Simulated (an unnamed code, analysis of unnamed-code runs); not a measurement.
# Charge state 0 of V_F (site 2) in SrMgF4 (Cmc2_1)

How does the lattice of SrMgF4 (Cmc2_1) respond to V_F (site 2) at charge 0, and which states lie at the filling edge? The model is a cell of 24 host atoms with 1 F taken out.

Calculated with the unnamed code; plane-wave PAW DFT, PBEsol; relaxation and single points of a defect supercell.

### 1. The starting structure

The cell holds 23 atoms: 4 Sr, 4 Mg and 15 F. Its edges and angles: a = 7.859 Å, b = 5.605 Å, c = 7.503 Å, α = 90.0°, β = 105.2°, γ = 90.0°. It derives from SrMgF4 (space group Cmc2_1). Nearest the centre at fractional (0.419, 0.192, 0.677): Mg4 at 1.96 Å, Sr2 at 2.48 Å, Sr13 at 2.48 Å, F9 at 2.75 Å, F6 at 2.78 Å, F8 at 2.79 Å, F20 at 2.79 Å, F11 at 2.85 Å.

As a file:

```xyz
23
Lattice="7.8591 0.0000 0.0000 0.0000 0.0000 -5.6054 -1.9648 7.2410 0.0000" Properties=species:S:1:pos:R:3 pbc="T T T"
Sr    1.9648    2.3139   -5.3852
Sr    0.0000    4.9270   -2.5825
Mg    0.0000    1.2163   -2.2706
Mg    1.9648    6.0247   -5.0733
F     0.0000    2.3372   -3.8780
F     1.9648    6.7305   -3.1747
F     0.0000    0.5104   -0.3720
F     0.0000    2.9273   -1.1927
F     1.9648    4.3137   -3.9954
F     1.9648    1.2430   -2.1316
F     0.0000    5.9980   -4.9343
Sr    5.8943    2.3139   -5.3852
Sr    3.9295    4.9270   -2.5825
Mg    3.9295    1.2163   -2.2706
Mg    5.8943    6.0247   -5.0733
F     3.9295    2.3372   -3.8780
F     5.8943    4.9038   -1.0753
F     5.8943    6.7305   -3.1747
F     3.9295    0.5104   -0.3720
F     3.9295    2.9273   -1.1927
F     5.8943    4.3137   -3.9954
F     5.8943    1.2430   -2.1316
F     3.9295    5.9980   -4.9343
```

The host's dielectric constants go in as inputs: (2.24, 2.16, 2.21) for the electrons alone, (7.57, 17.43, 8.17) with the ions, from a response run on this crystal (DFPT, PBEsol) at that run's own cell.

The cell's shortest repeat is 5.6 Å.

The total moment is held at 1 μB.

### 2. Geometry, PBEsol

Each atom starts 0.08 Å or so off its site in a random direction. Forces are taken at the zone centre alone. The electron count is odd, so at least one spin is unpaired; this run locks the moment at 1 μB.

Input file q0_M1.relax_smeared/input.yaml:

```yaml
crystal:
  lattice:
    - [3.92954106, 0.0, 0.0]
    - [0.0, 0.0, -5.60544369]
    - [-1.96477053, 7.24098905, 0.0]
  atoms:
    - { symbol: Sr, position: [0.6597808, 0.96071774, 0.3195616] }
    - { symbol: Sr, position: [0.3402192, 0.46071774, 0.6804384] }
    - { symbol: Mg, position: [0.08398642, 0.40507469, 0.16797285] }
    - { symbol: Mg, position: [0.91601358, 0.90507469, 0.83202715] }
    - { symbol: F, position: [0.16138358, 0.69183179, 0.32276715] }
    - { symbol: F, position: [0.83861642, 0.19183179, 0.67723285] }
    - { symbol: F, position: [0.9647531, 0.56635688, 0.9295062] }
    - { symbol: F, position: [0.0352469, 0.06635688, 0.0704938] }
    - { symbol: F, position: [0.20213453, 0.21277222, 0.40426906] }
    - { symbol: F, position: [0.79786547, 0.71277222, 0.59573094] }
    - { symbol: F, position: [0.58582825, 0.38026568, 0.1716565] }
    - { symbol: F, position: [0.41417175, 0.88026568, 0.8283435] }
  supercell: [2, 1, 1]
  defects: [{ vacancy: 5 }]
basis:
  ecutwfc: 420
  xc_grid: 2
hamiltonian:
  xc: pbesol
kpoints:
  mp_grid: { grid: [1, 1, 1] }
magnetization:
  spin_polarized: true
  initial_magnetization: 1
  spin_locking: { lock_magnetization: hard }
scf:
  occupations: { method: fermi_dirac, width: 0.01 }
  max_iter: 80
output:
  forces: true
  charged_corrections: { epsilon: [2.24, 2.16, 2.21], static_epsilon: [7.57, 17.43, 8.17] }
relax:
  f_tol: 0.01
  max_steps: 80
  random_displacement: { amplitude: 0.08, seed: 8 }
checkpoint:
  write: "../q0_M1.relax_smeared.run"
  compress: false
  write_wavefunctions: true
  write_every: 100000
```

On the command line:

```bash
$ dft run input.yaml --threads 4 --pin off --max-ram 7536MiB --backend cpu --events-out ev --progress --plain --runs-dir out
```

Numbers of over 12 decimals in the logs are rounded to 6 here.

Output:

```text
[... repeated set-up lines and file paths are left out, and long positions are rounded to six places ...]
Engine: dft, x86_64-unknown-linux-gnu
Pseudopotentials: kind: paw
Pseudopotential: Sr, paw, valence charge 10, recommended cutoff 420 eV (normal), Sr.paw
Pseudopotential: Mg, paw, valence charge 10, recommended cutoff 420 eV (normal), Mg.paw
Pseudopotential: F, paw, valence charge 7, recommended cutoff 420 eV (normal), F.paw
Functional definition: PBEsol
  exchange = pbesol_x
  correlation = pbesol_c
Crystal: 23 atoms, lattice volume = 318.992 Å³
Basis set: ecut = 420 eV, 6245 PW (Γ), exchange–correlation on 108×80×108 points (8 copies of the dense FFT grid, shifted against one another)
Bands: 116, of which v1, the nominal top of the filled ones, is band 93 counted from 1 (92 counted from 0)
Symmetry: 1 space group operations
k-points: 1
Non-local potential: Sr, projectors of the file, l = 0: 3, l = 1: 2, l = 2: 2
Non-local potential: Mg, projectors of the file, l = 0: 3, l = 1: 2, l = 2: 1
Non-local potential: F, projectors of the file, l = 0: 2, l = 1: 2, l = 2: 1
PAW form: soft (Blöchl's): semilocal exchange-correlation on the pseudo side does not see the compensation charge
PAW frozen core: Sr, regenerated for the run's functional, and the local potential with it (the file was generated under x = pbe(κ = 0.804, μ = 0.219515), c = pbe(β = 0.066725))
PAW frozen core: Mg, regenerated for the run's functional, and the local potential with it (the file was generated under x = pbe(κ = 0.804, μ = 0.219515), c = pbe(β = 0.066725))
PAW frozen core: F, regenerated for the run's functional, and the local potential with it (the file was generated under x = pbe(κ = 0.804, μ = 0.219515), c = pbe(β = 0.066725))
PAW one-centre angular grid: Sr, 110 points (default); XC on 64 Gauss nodes
PAW one-centre angular grid: Mg, 110 points (default); XC on 64 Gauss nodes
PAW one-centre angular grid: F, 110 points (default); XC on 64 Gauss nodes
Initial density: superposition of atomic densities (chi_scale 0.1, normalization cell, long waves kept (reshape's long-wave potential 0.23 eV rms))
Starting moments: Σ|m| = 1 μB on 23 of 23 sites
Initial wavefunctions: pseudopotential atomic-orbital guess
Functional: x = pbesol(κ = 0.804, μ = 0.123457), c = pbesol(β = 0.046)
SCF iter   1: F=—  HF=-33680.573703 eV  |F-HF|=—  |Δ(HF+E_count)|=         —  Δρ=6.80e-2 (↑6.80e-2 ↓6.67e-2)  dr2=5.16e1  dr2_m=7.85e-2  M=1.000 μB ∫|m|=1.018 μB  β_m=0.30  ethr=3.10e-3  ⟨swp⟩=8.0  Hψ=1254  notcnv=0
preconditioner: auto → Resta (q_TF=auto, 2.491 Å⁻¹)  ε∞=3.9  [insulator: Δε(μ)=2.066 eV  Ē_g=14.743 eV  σ=0.010 eV  W_gap=1.00  n_scr=86 (ndim 8)  ℏωp=25.0 eV  f_vac=0.000  D(μ)=0.00/eV (n_scr^D=0)  ε∞_Penn≈3.9]
spin=Collinear: Resta preconditioning applied to the charge; magnetization (m = ρ↑ − ρ↓) channel mixes plain (no charge-response kernel on spin).
SCF iter   2: F=—  HF=-33668.753074 eV  |F-HF|=—  |Δ(HF+E_count)|=    1.18e1  Δρ=2.88e-2 (↑2.83e-2 ↓2.88e-2)  dr2=1.32e1  dr2_m=4.60e-2  M=1.000 μB ∫|m|=1.016 μB  β_m=0.41  ethr=3.10e-3  ⟨swp⟩=3.0  Hψ=458  notcnv=0  defer=38
SCF iter   3: F=—  HF=-33664.925954 eV  |F-HF|=—  |Δ(HF+E_count)|=    3.83e0  Δρ=1.26e-2 (↑1.14e-2 ↓1.26e-2)  dr2=3.04e0  dr2_m=9.93e-3  M=1.000 μB ∫|m|=1.027 μB  β_m=0.63  ethr=3.10e-3  ⟨swp⟩=3.5  Hψ=430  notcnv=0  defer=38
SCF iter   4: F=—  HF=-33663.882675 eV  |F-HF|=—  |Δ(HF+E_count)|=    1.04e0  Δρ=4.10e-3 (↑3.71e-3 ↓4.10e-3)  dr2=1.61e-1  dr2_m=7.37e-4  M=1.000 μB ∫|m|=1.031 μB  β_m=0.76  ethr=1.64e-3  ⟨swp⟩=3.0  Hψ=439  notcnv=0  defer=38
SCF iter   5: F=—  HF=-33663.908607 eV  |F-HF|=—  |Δ(HF+E_count)|=   2.59e-2  Δρ=2.02e-3 (↑2.02e-3 ↓2.00e-3)  dr2=3.53e-2  dr2_m=5.70e-5  M=1.000 μB ∫|m|=1.034 μB  β_m=0.71  ethr=8.68e-5  ⟨swp⟩=4.0  Hψ=338  notcnv=0  defer=38
SCF iter   6: F=—  HF=-33663.906274 eV  |F-HF|=—  |Δ(HF+E_count)|=   2.33e-3  Δρ=5.77e-4 (↑5.77e-4 ↓5.77e-4)  dr2=3.47e-3  dr2_m=4.60e-6  M=1.000 μB ∫|m|=1.036 μB  β_m=0.74  ethr=1.91e-5  ⟨swp⟩=3.0  Hψ=357  notcnv=0  defer=38
SCF iter   7: F=—  HF=-33663.908111 eV  |F-HF|=—  |Δ(HF+E_count)|=   1.84e-3  Δρ=1.66e-4 (↑1.66e-4 ↓1.65e-4)  dr2=4.16e-4  dr2_m=3.42e-7  M=1.000 μB ∫|m|=1.036 μB  β_m=0.87  ethr=1.88e-6  ⟨swp⟩=2.0  Hψ=355  notcnv=0  defer=38
SCF iter   8: F=—  HF=-33663.908674 eV  |F-HF|=—  |Δ(HF+E_count)|=   5.64e-4  Δρ=6.09e-5 (↑5.99e-5 ↓6.09e-5)  dr2=3.82e-5  dr2_m=1.05e-7  M=1.000 μB ∫|m|=1.036 μB  β_m=0.88  ethr=2.25e-7  ⟨swp⟩=2.0  Hψ=375  notcnv=0  defer=38
SCF iter   9: F=—  HF=-33663.908692 eV  |F-HF|=—  |Δ(HF+E_count)|=   1.77e-5  Δρ=4.20e-5 (↑4.17e-5 ↓4.20e-5)  dr2=1.44e-5  dr2_m=2.31e-8  M=1.000 μB ∫|m|=1.036 μB  β_m=0.79  ethr=2.06e-8  ⟨swp⟩=2.0  Hψ=373  notcnv=0  defer=38
SCF iter  10: F=—  HF=-33663.908692 eV  |F-HF|=—  |Δ(HF+E_count)|=   1.46e-7  Δρ=9.53e-6 (↑9.53e-6 ↓8.88e-6)  dr2=1.06e-6  dr2_m=6.64e-9  M=1.000 μB ∫|m|=1.036 μB  β_m=0.85  ethr=1.35e-9  ⟨swp⟩=3.0  Hψ=812  notcnv=0
SCF iter  11: F=-33663.908692 eV  HF=-33663.908692 eV  |F-HF|=4.29e-8  |Δ(HF+E_count)|=   5.43e-7  Δρ=2.82e-6 (↑2.69e-6 ↓2.82e-6)  dr2=9.68e-8  dr2_m=2.67e-10  M=1.000 μB ∫|m|=1.036 μB  ethr=5.76e-10  ⟨swp⟩=3.0  Hψ=604  notcnv=0
SCF 1 converged in 11 iterations: F = -33663.908692 eV  dr2 = 9.68e-8
  greatest PAW one-centre occupation: 1.000 electrons in one spin orbital (limit 2), on the Mg atom at site 13 (counted from 0), in its partial waves of l = 0
relax step   1: F+E_penalty+E_count = -33663.90869212 eV  Δ(F+E_penalty+E_count) = +0.000e0 eV  max|allowed force component| = 1.456e0 eV/Å  Δτ_max = 0.0000 Å  (11 SCF iters, dr2 threshold 2.50e-6 eV, accepted)
[... the SCF cycles and remarks between the steps are left out from here to the last step ...]
relax step   2: F+E_penalty+E_count = -33664.29347418 eV  Δ(F+E_penalty+E_count) = -3.848e-1 eV  max|allowed force component| = 7.548e-1 eV/Å  Δτ_max = 0.1290 Å  (6 SCF iters, dr2 threshold 1.00e-4 eV, accepted)
relax step   3: F+E_penalty+E_count = -33664.50902289 eV  Δ(F+E_penalty+E_count) = -2.155e-1 eV  max|allowed force component| = 1.266e-1 eV/Å  Δτ_max = 0.1233 Å  (6 SCF iters, dr2 threshold 3.56e-5 eV, accepted)
relax step   4: F+E_penalty+E_count = -33664.51183185 eV  Δ(F+E_penalty+E_count) = -2.809e-3 eV  max|allowed force component| = 1.652e-1 eV/Å  Δτ_max = 0.0673 Å  (8 SCF iters, dr2 threshold 1.00e-6 eV, accepted)
relax step   5: F+E_penalty+E_count = -33664.51860857 eV  Δ(F+E_penalty+E_count) = -6.777e-3 eV  max|allowed force component| = 2.119e-2 eV/Å  Δτ_max = 0.0466 Å  (6 SCF iters, dr2 threshold 1.71e-6 eV, accepted)
relax step   6: F+E_penalty+E_count = -33664.51934273 eV  Δ(F+E_penalty+E_count) = -7.342e-4 eV  max|allowed force component| = 6.310e-3 eV/Å  Δτ_max = 0.0149 Å  (7 SCF iters, accepted)
SCF iter   1: F=—  HF=-33664.519979 eV  |F-HF|=—  |Δ(HF+E_count)|=         —  Δρ=4.74e-4 (↑4.74e-4 ↓4.19e-4)  dr2=1.51e-3  dr2_m=9.40e-6  M=1.000 μB ∫|m|=1.038 μB  β_m=0.30  ethr=9.21e-6  ⟨swp⟩=6.5  Hψ=608  notcnv=0  defer=39
SCF iter   2: F=—  HF=-33664.519709 eV  |F-HF|=—  |Δ(HF+E_count)|=   2.70e-4  Δρ=3.20e-4 (↑3.20e-4 ↓2.82e-4)  dr2=7.10e-4  dr2_m=4.74e-6  M=1.000 μB ∫|m|=1.038 μB  β_m=0.61  ethr=8.17e-7  ⟨swp⟩=1.0  Hψ=268  notcnv=0  defer=39
SCF iter   3: F=—  HF=-33664.519523 eV  |F-HF|=—  |Δ(HF+E_count)|=   1.86e-4  Δρ=4.34e-5 (↑4.30e-5 ↓4.34e-5)  dr2=1.21e-5  dr2_m=5.81e-8  M=1.000 μB ∫|m|=1.038 μB  β_m=0.68  ethr=3.84e-7  ⟨swp⟩=2.0  Hψ=312  notcnv=0  defer=39
SCF iter   4: F=—  HF=-33664.519521 eV  |F-HF|=—  |Δ(HF+E_count)|=   2.04e-6  Δρ=1.86e-5 (↑1.84e-5 ↓1.86e-5)  dr2=2.89e-6  dr2_m=9.37e-9  M=1.000 μB ∫|m|=1.038 μB  β_m=0.75  ethr=6.52e-9  ⟨swp⟩=2.0  Hψ=346  notcnv=0  defer=39
SCF iter   5: F=—  HF=-33664.519522 eV  |F-HF|=—  |Δ(HF+E_count)|=   2.84e-7  Δρ=4.74e-6 (↑4.74e-6 ↓4.73e-6)  dr2=3.34e-7  dr2_m=4.44e-10  M=1.000 μB ∫|m|=1.038 μB  β_m=0.74  ethr=1.56e-9  ⟨swp⟩=2.0  Hψ=346  notcnv=0  defer=39
iter 6 did not close the SCF: its close was put off for a magnetic moment that had not settled (scf_convergence_deferred on its scf_iter line)
SCF iter   6: F=-33664.519522 eV  HF=-33664.519522 eV  |F-HF|=1.77e-8  |Δ(HF+E_count)|=   3.33e-8  Δρ=1.83e-6 (↑1.83e-6 ↓1.83e-6)  dr2=3.78e-8  dr2_m=2.39e-10  M=1.000 μB ∫|m|=1.038 μB  β_m=0.87  ethr=5.41e-11  ⟨swp⟩=4.0  Hψ=745  notcnv=0
SCF iter   7: F=-33664.519522 eV  HF=-33664.519522 eV  |F-HF|=5.92e-9  |Δ(HF+E_count)|=   2.84e-8  Δρ=1.12e-6 (↑1.12e-6 ↓1.11e-6)  dr2=9.09e-9  dr2_m=5.15e-12  M=1.000 μB ∫|m|=1.038 μB  ethr=2.04e-11  ⟨swp⟩=2.0  Hψ=630  notcnv=0
SCF 7 converged in 7 iterations: F = -33664.519522 eV  dr2 = 9.09e-9
relax step   7: F+E_penalty+E_count = -33664.51952156 eV  Δ(F+E_penalty+E_count) = -1.788e-4 eV  max|allowed force component| = 6.243e-3 eV/Å  Δτ_max = 0.0100 Å  (7 SCF iters, accepted)
NSCF: frozen V_eff on 1 k-points
the band table was solved once a step of the walk had ended and its energy, with any forces and stress, was formed, with the checks that follow a solve (1139 applications of the Hamiltonian). They found nothing against the state; [...]
SCF converged after 7 iterations
Stability checked in part: among states of this total moment the steps that led to this state did not find it unstable. No probe was made; neither looks for a lower state of another moment (fixed_total_moment; see scf.lower_state_search)
Magnetization: 1.0000 μB (93.0000 up, 92.0000 down)
Absolute magnetization: 1.0384 μB (∫|ρ↑−ρ↓|, with the PAW one-centre terms)
Spin contamination: 0.0009 ħ² per cell (⟨S²⟩ above its minimum at these occupations)
Per-site moments (μB) at R_I (Å): [(0.007487, 1.011681), (0.016953, 0.994972), (0.00148157, 0.799748), [... 20 left out ...]
Free energy (F): -33664.519522 eV
Harris-Foulkes:  -33664.519522 eV  (|F-HF|=5.92e-9)
Internal energy: -33664.519522 eV  (E = F + TS)
E sigma→0 (E₀):  -33664.519522 eV
Fermi energy:    8.376930 (↑ 9.165846, ↓ 5.789175) eV
--- Per-component energies (eV) ---
  E_band       = -2176.929023
  E_kinetic    = 4399.617805
  E_local      = -18483.523283  (includes V_loc(G=0)·N_el)
  E_nonlocal   = 2304.007765
  E_hartree    = 6597.767529
  E_xc         = -1992.688795
  E_vxc        = -2331.740745  (∫ρ·V_xc dr)
  E_paw        = -14608.662825  (= ΣΔE_a)
  E_vpaw       = -1260.852184  (= ΣTr[D̂ρ^β])
  E_aug_tail   = 0.030509  (compensation charges beyond the density's cutoff)
  E_ewald      = -11882.477705
  E_core_change = 1.409478  (= ΣΔE_core)
  E_smearing   = -0.000000  (= −TS)
  E_closure    = -0.000000  (closes the sum)
  Σ components = -33664.519522   (vs F -33664.519522, Δ=0.00e0)
--- Forces (eV/Å), atoms counted from 1 ---
  atom   1  Sr    -0.00234786     0.00043985    -0.00067319
  atom   2  Sr     0.00081690     0.00022660     0.00083702
  atom   3  Mg    -0.00078996     0.00401853    -0.00137273
  atom   4  Mg     0.00281794    -0.00109325     0.00250384
  atom   5  F     -0.00031082    -0.00432522     0.00296419
  atom   6  F     -0.00152344     0.00100989    -0.00328667
  atom   7  F      0.00169452    -0.00328361    -0.00294885
  atom   8  F      0.00141799     0.00149310    -0.00179955
  atom   9  F     -0.00104496    -0.00166150     0.00013990
  atom  10  F      0.00113618    -0.00097922     0.00188318
  atom  11  F     -0.00052936     0.00391081     0.00300219
  atom  12  Sr    -0.00050492     0.00624310     0.00558424
  atom  13  Sr    -0.00274853     0.00077833    -0.00123190
  atom  14  Mg    -0.00137927    -0.00019849    -0.00036334
  atom  15  Mg    -0.00054983     0.00009525    -0.00353163
  atom  16  F     -0.00032915     0.00054741    -0.00191972
  atom  17  F      0.00112085    -0.00098048    -0.00018584
  atom  18  F      0.00054658    -0.00341393     0.00496978
  atom  19  F      0.00094648     0.00287310     0.00170313
  atom  20  F     -0.00014408    -0.00351484    -0.00283421
  atom  21  F      0.00107906     0.00018269    -0.00257166
  atom  22  F     -0.00044425    -0.00183255    -0.00179048
  atom  23  F      0.00107741    -0.00053115     0.00092241
  max |Σ_I F_I| component: 7.48e-6 eV/Å
--- Band table (eV) ---
  k-point 0 ↑: bands = ["-67.6327", "-67.4342", "-67.4105", "-67.3386", [... 108 left out ...] "14.3384", "14.3814", "14.6123", "14.6461"]
  k-point 0 ↓: bands = ["-67.6080", "-67.4322", "-67.4084", "-67.3369", [... 108 left out ...] "14.3906", "14.4934", "14.6747", "14.7622"]
--- Relaxed structure (7 steps of the walk, 7 accepted, 0 SCFs on fresh bases) ---
  F+E_penalty+E_count = -33664.51952156 eV   max|allowed force component| = 6.243e-3 eV/Å
  atoms:
    - { symbol: Sr, position: [0.324961, 0.952400, 0.304719] }
    - { symbol: Sr, position: [0.166432, 0.468079, 0.681425] }
    - { symbol: Mg, position: [0.039890, 0.404809, 0.164012] }
    - { symbol: Mg, position: [0.459630, 0.898768, 0.839604] }
    - { symbol: F, position: [0.076130, 0.692351, 0.312812] }
    - { symbol: F, position: [0.487230, 0.550784, 0.917054] }
    - { symbol: F, position: [0.012589, 0.064531, 0.077537] }
    - { symbol: F, position: [0.113151, 0.219560, 0.409947] }
    - { symbol: F, position: [0.393050, 0.724114, 0.594132] }
    - { symbol: F, position: [0.286945, 0.376846, 0.149310] }
    - { symbol: F, position: [0.212595, 0.868826, 0.854483] }
    - { symbol: Sr, position: [0.831552, 0.967082, 0.323674] }
    - { symbol: Sr, position: [0.672593, 0.474880, 0.669134] }
    - { symbol: Mg, position: [0.540439, 0.399831, 0.162367] }
    - { symbol: Mg, position: [0.957656, 0.908512, 0.837546] }
    - { symbol: F, position: [0.580511, 0.684244, 0.318931] }
    - { symbol: F, position: [0.922016, 0.193356, 0.681382] }
    - { symbol: F, position: [0.970925, 0.563480, 0.922785] }
    - { symbol: F, position: [0.525429, 0.055299, 0.080297] }
    - { symbol: F, position: [0.591037, 0.212471, 0.409139] }
    - { symbol: F, position: [0.902896, 0.722836, 0.594526] }
    - { symbol: F, position: [0.793376, 0.375388, 0.177593] }
    - { symbol: F, position: [0.705908, 0.883153, 0.828698] }
```

The job ended after 13 s (4 threads of Intel Xeon Platinum 8259CL at 2.50GHz (Skylake/Cascade Lake), shared host; peak memory 0.69 GiB).

The steps of the relaxation:

```tsv
step	energy less that of the first step (eV)	largest force component (eV/Å)
1	0.0000	1.4559
2	-0.3848	0.7548
3	-0.6003	0.1266
4	-0.6031	0.1652
5	-0.6099	0.0212
6	-0.6107	0.0063
7	-0.6108	0.0062
```

The atoms that moved most (Å, from the sites as typed, ahead of the random displacement, the mean shift of all atoms taken out):

```tsv
atom	dx	dy	dz	length
F11	-0.004	0.193	0.061	0.202
F10	0.001	-0.158	0.016	0.159
F6	0.066	-0.086	0.084	0.137
Sr13	0.045	-0.078	-0.083	0.123
Sr1	-0.006	-0.104	0.043	0.113
F8	0.088	0.045	-0.042	0.107
F19	0.046	0.075	0.058	0.105
F20	-0.085	0.039	-0.002	0.093
```

The relaxed structure:

```xyz
23
Lattice="7.8591 0.0000 0.0000 0.0000 0.0000 -5.6054 -1.9648 7.2410 0.0000" Properties=species:S:1:pos:R:3 pbc="T T T"
Sr    1.9552    2.2065   -5.3386
Sr   -0.0308    4.9342   -2.6238
Mg   -0.0087    1.1876   -2.2691
Mg    1.9626    6.0796   -5.0380
F    -0.0163    2.2651   -3.8809
F     2.0274    6.6404   -3.0874
F    -0.0534    0.5614   -0.3617
F     0.0838    2.9684   -1.2307
F     1.9217    4.3021   -4.0590
F     1.9618    1.0812   -2.1124
F    -0.0081    6.1873   -4.8702
Sr    5.8993    2.3437   -5.4209
Sr    3.9713    4.8452   -2.6619
Mg    3.9283    1.1757   -2.2412
Mg    5.8807    6.0647   -5.0926
F     3.9357    2.3094   -3.8355
F     5.9074    4.9339   -1.0838
F     5.8175    6.6819   -3.1586
F     3.9716    0.5814   -0.3100
F     3.8411    2.9626   -1.1910
F     5.9278    4.3050   -4.0518
F     5.8863    1.2859   -2.1042
F     3.9196    6.0006   -4.9505
```

The largest force component ends at 0.0062 eV/Å, within the tolerance of 0.01 eV/Å. The energy fell by 0.61 eV, counted from the randomly displaced start.

Neighbours of the ideal centre at the end:

```tsv
atom	distance (Å)
Mg4	2.020
Sr2	2.526
Sr13	2.559
F6	2.659
F9	2.690
F20	2.702
F8	2.703
F23	2.832
```

[end of part 1 of 2]

[Logs are printed without paths, hosts, clocks, repeated set-up lines and the standing remarks that a program may print on its own settings, such as how far it seeks lower states.]

[Hosts, paths, dates, database ids (printed as entryN), source tags and the programs' standing remarks are cut or masked in the printed files.]

[A defect's name tells the site on which it was built; relaxed atoms can leave that site.]

[For some hosts the program warned that the k-mesh of the response run may be too coarse for force constants and the static dielectric constant; such warnings are not shown here.]
